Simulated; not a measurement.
# The energy per atom of Li2O (Fm-3m)

A reference phase for chemical potentials: Li2O (Fm-3m).

Program: an electronic-structure code. Level of theory: plane-wave PAW DFT, r2SCAN; relaxation of a reference phase for chemical potentials; PAW set soft_1. Results are calculated unless marked as measured.

## (1) The structure

It takes space group Fm-3m (No. 225, cubic). Conventional cell: a = 4.654 Å, b = 4.654 Å, c = 4.654 Å, α = 90.00°, β = 90.00°, γ = 90.00°. Nearest to Li lie 4 O at 2.02 Å. Nearest to O lie 8 Li at 2.02 Å. Farther neighbours and most contacts between anions are not listed.

## (2) Reference phase

Cell and atoms are relaxed together, until forces and stress fall under their thresholds.

File r2scan/input.yaml:

```yaml
crystal:
  lattice:
    - [0.0, 2.3268544, 2.3268544]
    - [2.3268544, 0.0, 2.3268544]
    - [2.3268544, 2.3268544, 0.0]
  atoms:
    - { symbol: Li, position: [0.75, 0.75, 0.75] }
    - { symbol: Li, position: [0.25, 0.25, 0.25] }
    - { symbol: O, position: [0.0, 0.0, 0.0] }
basis:
  ecutwfc: 500
  xc_grid: 2
hamiltonian:
  xc: r2scan
  pseudopotentials: { kind: paw, paw: { folder: soft_1 } }
kpoints:
  mp_grid: { grid: [10, 10, 10] }
scf:
  occupations: { method: fermi_dirac, width: 0.01 }
  max_iter: 150
output:
  forces: true
  stress: true
relax:
  f_tol: 0.01
  max_steps: 60
  cell: {}
checkpoint:
  write: "../r2scan.run"
  compress: false
  write_wavefunctions: false
  write_every: 100000
```

Command:

```
$ dft run input.yaml --threads 4 --pin off --max-ram 6594MiB --backend cpu --events-out ev --progress --plain --runs-dir out
```

Numbers of over 12 decimals in the logs are rounded to 6 here.

The log of the run:

```text
[... repeated set-up lines and file paths are left out, and long positions are rounded to six places ...]
Engine: dft, aarch64-unknown-linux-gnu
Pseudopotentials: kind: paw
Pseudopotential: Li, paw, valence charge 3, recommended cutoff 500 eV (meta_gga), soft_1/Li.paw
Pseudopotential: O, paw, valence charge 6, recommended cutoff 500 eV (meta_gga), soft_1/O.paw
Functional definition: r2SCAN
  parameter k0 = 0.174
  parameter k1 = 0.065
  parameter a1 = 4.9479
  exchange = r2scan_x(k0 = k0, k1 = k1, a1 = a1)
  correlation = r2scan_c
Crystal: 3 atoms, lattice volume = 25.196 Å³
Basis set: ecut = 500 eV, 609 PW (Γ), exchange–correlation on 48×48×48 points (8 copies of the dense FFT grid, shifted against one another)
Bands: 10, of which v1, the nominal top of the filled ones, is band 6 counted from 1 (5 counted from 0)
Symmetry: 48 space group operations
Space group: Fm-3m (ITA 225), of the structure as read, at distance tolerance 2.9e-5 Å
k-points: 47 of 1000
Non-local potential: Li, projectors of the file, l = 0: 3, l = 1: 2, l = 2: 1
Non-local potential: O, projectors of the file, l = 0: 2, l = 1: 2, l = 2: 1
PAW form: soft (Blöchl's): semilocal exchange-correlation on the pseudo side does not see the compensation charge
PAW frozen core: O, regenerated for the run's functional (the file was generated under x = pbe(κ = 0.804, μ = 0.219515), c = pbe(β = 0.066725))
PAW one-centre angular grid: Li, 302 points (default); XC on 295 of its mesh's 2161 points in the sphere
PAW one-centre angular grid: O, 302 points (default); XC on 160 Gauss nodes
Initial density: superposition of atomic densities (chi_scale 0.1, normalization cell, long waves kept (reshape's long-wave potential 0.00 eV rms))
Initial wavefunctions: pseudopotential atomic-orbital guess
Functional: x = r2scan, c = r2scan; τ floored in thin density (d = 2e-4 eV/Å³)
SCF iter   1: F=—  HF=-981.648079 eV  |F-HF|=—  |Δ(HF+E_count)|=         —  Δρ=5.19e-2  dr2=5.00e-1  dr2_τ=6.29e-2  ethr=3.10e-3  ⟨swp⟩=5.9  Hψ=2731  notcnv=0
preconditioner: auto → none  [insulator: Δε(μ)=5.443 eV  Ē_g=16.990 eV  σ=0.010 eV  W_gap=1.00  n_scr=8 (ndim 8)  ℏωp=20.9 eV  f_vac=0.000  D(μ)=0.00/eV (n_scr^D=0)  ε∞_Penn≈2.5]
SCF iter   2: F=—  HF=-982.069345 eV  |F-HF|=—  |Δ(HF+E_count)|=   4.21e-1  Δρ=2.95e-2  dr2=1.15e-1  dr2_τ=1.06e-2  ethr=3.10e-3  ⟨swp⟩=3.0  Hψ=1220  notcnv=0
SCF iter   3: F=—  HF=-982.200249 eV  |F-HF|=—  |Δ(HF+E_count)|=   1.31e-1  Δρ=1.89e-2  dr2=8.32e-2  dr2_τ=7.60e-3  ethr=9.60e-4  ⟨swp⟩=2.2  Hψ=805  notcnv=0
SCF iter   4: F=—  HF=-982.182360 eV  |F-HF|=—  |Δ(HF+E_count)|=   1.79e-2  Δρ=9.16e-4  dr2=9.99e-5  dr2_τ=1.66e-5  ethr=6.93e-4  ⟨swp⟩=2.5  Hψ=833  notcnv=0
SCF iter   5: F=—  HF=-982.182372 eV  |F-HF|=—  |Δ(HF+E_count)|=   1.21e-5  Δρ=3.41e-4  dr2=1.64e-5  dr2_τ=2.42e-6  ethr=8.32e-7  ⟨swp⟩=2.0  Hψ=984  notcnv=0
SCF iter   6: F=-982.182375 eV  HF=-982.182375 eV  |F-HF|=1.38e-8  |Δ(HF+E_count)|=   3.25e-6  Δρ=1.87e-5  dr2=5.44e-8  dr2_τ=8.06e-9  ethr=8.33e-10  ⟨swp⟩=2.9  Hψ=1715  notcnv=0
SCF 1 converged in 6 iterations: F = -982.182375 eV  dr2 = 5.44e-8
  greatest PAW one-centre occupation: 0.999 electrons in one spin orbital (limit 2), on the Li atom at site 1 (counted from 0), in its partial waves of l = 0
relax step   1: F+E_penalty+E_count = -982.18237483 eV  Δ(F+E_penalty+E_count) = +0.000e0 eV  max|allowed force component| = 2.159e-17 eV/Å  Δτ_max = 0.0000 Å  P = -4.236 GPa  Ω = 25.196 Å³  (6 SCF iters, dr2 threshold 1.00e-7 eV, accepted)
[... the SCF cycles and remarks between the steps are left out from here to the last step ...]
relax step   2: F+E_penalty+E_count = -982.19257430 eV  Δ(F+E_penalty+E_count) = -1.020e-2 eV  max|allowed force component| = 1.141e-16 eV/Å  Δτ_max = 0.0000 Å  P = -2.930 GPa  Ω = 24.748 Å³  energy of the carried Pulay correction = +1.313e-4 eV  (5 SCF iters, dr2 threshold 3.00e-7 eV, accepted)
relax step   3: F+E_penalty+E_count = -982.20108226 eV  Δ(F+E_penalty+E_count) = -8.508e-3 eV  max|allowed force component| = 8.327e-17 eV/Å  Δτ_max = 0.0000 Å  P = +0.269 GPa  Ω = 23.797 Å³  energy of the carried Pulay correction = +4.223e-4 eV  (5 SCF iters, dr2 threshold 3.00e-7 eV, accepted)
relax step   4: F+E_penalty+E_count = -982.20111967 eV  Δ(F+E_penalty+E_count) = -3.741e-5 eV  max|allowed force component| = 6.476e-17 eV/Å  Δτ_max = 0.0000 Å  P = +0.000 GPa  Ω = 23.869 Å³  energy of the carried Pulay correction = +3.996e-4 eV  (4 SCF iters, dr2 threshold 1.81e-7 eV, accepted)
Initial wavefunctions: pseudopotential atomic-orbital guess (no wavefunctions were taken with the density)
iter 1 solved again at ethr=8.09e-8 eV; its pass at ethr=3.10e-3 eV (dr2=9.71e-6 eV) is discarded
SCF iter   1: F=—  HF=-982.200669 eV  |F-HF|=—  |Δ(HF+E_count)|=         —  Δρ=1.38e-4  dr2=4.43e-7  dr2_τ=1.53e-6  ethr=8.09e-8  ⟨swp⟩=2.0  Hψ=3799  notcnv=0
SCF iter   2: F=—  HF=-982.200671 eV  |F-HF|=—  |Δ(HF+E_count)|=   2.14e-6  Δρ=6.80e-5  dr2=1.18e-7  dr2_τ=1.45e-7  ethr=3.69e-9  ⟨swp⟩=2.2  Hψ=644  notcnv=0
SCF iter   3: F=—  HF=-982.200672 eV  |F-HF|=—  |Δ(HF+E_count)|=   3.07e-7  Δρ=2.34e-5  dr2=7.41e-8  dr2_τ=1.14e-8  ethr=9.80e-10  ⟨swp⟩=2.0  Hψ=658  notcnv=0
SCF iter   4: F=—  HF=-982.200672 eV  |F-HF|=—  |Δ(HF+E_count)|=   8.84e-9  Δρ=1.81e-6  dr2=1.17e-10  dr2_τ=1.66e-10  ethr=6.18e-10  ⟨swp⟩=2.2  Hψ=615  notcnv=0
SCF iter   5: F=-982.200672 eV  HF=-982.200672 eV  |F-HF|=1.28e-11  |Δ(HF+E_count)|=  4.95e-10  Δρ=2.03e-7  dr2=2.77e-12  dr2_τ=1.98e-12  ethr=1.00e-12  ⟨swp⟩=5.0  Hψ=1648  notcnv=0
SCF 5 converged in 5 iterations: F = -982.200672 eV  dr2 = 2.77e-12
relax step   5: F+E_penalty+E_count = -982.20067174 eV  Δ(F+E_penalty+E_count) = +4.479e-4 eV  max|allowed force component| = 8.327e-17 eV/Å  Δτ_max = 0.0000 Å  P = +0.013 GPa  Ω = 23.869 Å³  stress off target by 1.32e-2 GPa  SCF on the basis re-selected at this cell (its energy is not comparable with the rows above)  (5 SCF iters)
basis re-selected at this cell: Δ(F+E_penalty+E_count) = +4.479e-4 eV, ΔP = +0.013 GPa vs the last step (what re-selecting the basis moved, of the pressure what is left beyond the Pulay correction that the steps carried, after the strain that the cell walked [...]
SCF converged after 5 iterations
Free energy (F): -982.200672 eV
Harris-Foulkes:  -982.200672 eV  (|F-HF|=1.28e-11)
Internal energy: -982.200672 eV  (E = F + TS)
E sigma→0 (E₀):  -982.200672 eV
Fermi energy:    5.579272 eV
--- Per-component energies (eV) ---
  E_band       = -183.285031
  E_kinetic    = 207.004907
  E_local      = -575.585380  (includes V_loc(G=0)·N_el)
  E_nonlocal   = 13.128684
  E_hartree    = 190.728596
  E_xc         = -91.045476
  E_vxc        = -131.077656  (∫ρ·V_xc dr)
  E_paw        = -214.534268  (= ΣΔE_a)
  E_vpaw       = -86.649392  (= ΣTr[D̂ρ^β])
  E_aug_tail   = 0.000630  (compensation charges beyond the density's cutoff)
  E_vtau       = 8.436003  (kinetic-family band-sum trace: ∫τ·v_τ [+ j·A + Jᵃ·Aᵃ] dr)
  E_ewald      = -511.866424
  E_core_change = -0.031941  (= ΣΔE_core)
  E_smearing   = -0.000000  (= −TS)
  E_closure    = 0.000000  (closes the sum)
  Σ components = -982.200672   (vs F -982.200672, Δ=0.00e0)
--- Forces (eV/Å), atoms counted from 1 ---
  atom   1  Li     0.00000000     0.00000000     0.00000000
  atom   2  Li    -0.00000000    -0.00000000     0.00000000
  atom   3  O     -0.00000000     0.00000000    -0.00000000
  max |Σ_I F_I| component: 5.55e-17 eV/Å
--- Stress (GPa, compression-positive) ---
        0.013211      -0.000000      -0.000000
       -0.000000       0.013211       0.000000
       -0.000000       0.000000       0.013211
  P = ⅓ Tr σ = 0.0132 GPa (0.132 kbar)
--- Relaxed structure (4 steps of the walk, 4 accepted, 1 SCFs on fresh bases) ---
  F+E_penalty+E_count = -982.20067174 eV   max|allowed force component| = 8.327e-17 eV/Å   (the final SCF, on the basis selected at the relaxed cell)
  cell:  # Å, volume = 23.8690 Å³
    - [0, 2.285254, 2.285254]
    - [2.285254, 0, 2.285254]
    - [2.285254, 2.285254, 0]
  atoms:
    - { symbol: Li, position: [0.75, 0.75, 0.75] }
    - { symbol: Li, position: [0.25, 0.25, 0.25] }
    - { symbol: O, position: [0, 0, 0] }
```

Run time: 1.8 s. Hardware: 4 threads of Arm Neoverse V2, shared host; peak memory 0.29 GiB.

Relaxation path:

```csv
step,energy less that of the first step (eV),largest force component (eV/Å),pressure (GPa),volume (Å³)
1,0.0000,0.0000,-4.24,25.20
2,-0.0102,0.0000,-2.93,24.75
3,-0.0187,0.0000,0.27,23.80
4,-0.0187,0.0000,0.00,23.87
5*,-0.0183,0.0000,0.01,23.87
```

Relaxation steps marked * repeat the geometry before them on a plane-wave basis chosen anew for their cell, so energy and pressure can jump there.

Forces are held to the 48 operations that the run works with; a distortion that breaks them can't arise in this run.

```csv
"conventional cell, symmetrised",before,after,change
a (Å),4.654,4.571,-1.8 %
b (Å),4.654,4.571,-1.8 %
c (Å),4.654,4.571,-1.8 %
volume (Å³/atom),8.40,7.96,-5.3 %
```

Final coordinates:

```xyz
3
Lattice="0.0000 2.2853 2.2853 2.2853 0.0000 2.2853 2.2853 2.2853 0.0000" Properties=species:S:1:pos:R:3 pbc="T T T"
Li    3.4279    3.4279    3.4279
Li    1.1426    1.1426    1.1426
O     0.0000    0.0000    0.0000
```

This step gave:

- energy per atom on the program's zero: -327.4002 eV

The relaxation ends with a pressure of 0.01 GPa.

## (3) Summary of results

| Quantity | Value |
| --- | --- |
| formation energy from Li (bcc) and O (O2 molecule) | -1.982 eV/atom |
| volume per atom, start and end | 8.40 and 7.96 Å³ |
| cell vectors at the end, lengths | 3.232, 3.232, 3.232 Å |

**Reading.** The cell shrank by 5.3 % in volume. The energy per atom is on the program's own zero and has a meaning only in differences between runs alike.

[Logs are printed without paths, hosts, clocks, repeated set-up lines and the standing remarks that a program may print on its own settings, such as how far it seeks lower states.]

[Elemental Th, Pa, Ac and Ra were run at their measured lattice, without relaxation.]

[Hosts, paths, dates, database ids (printed as entryN), source tags and the programs' standing remarks are cut or masked in the printed files.]
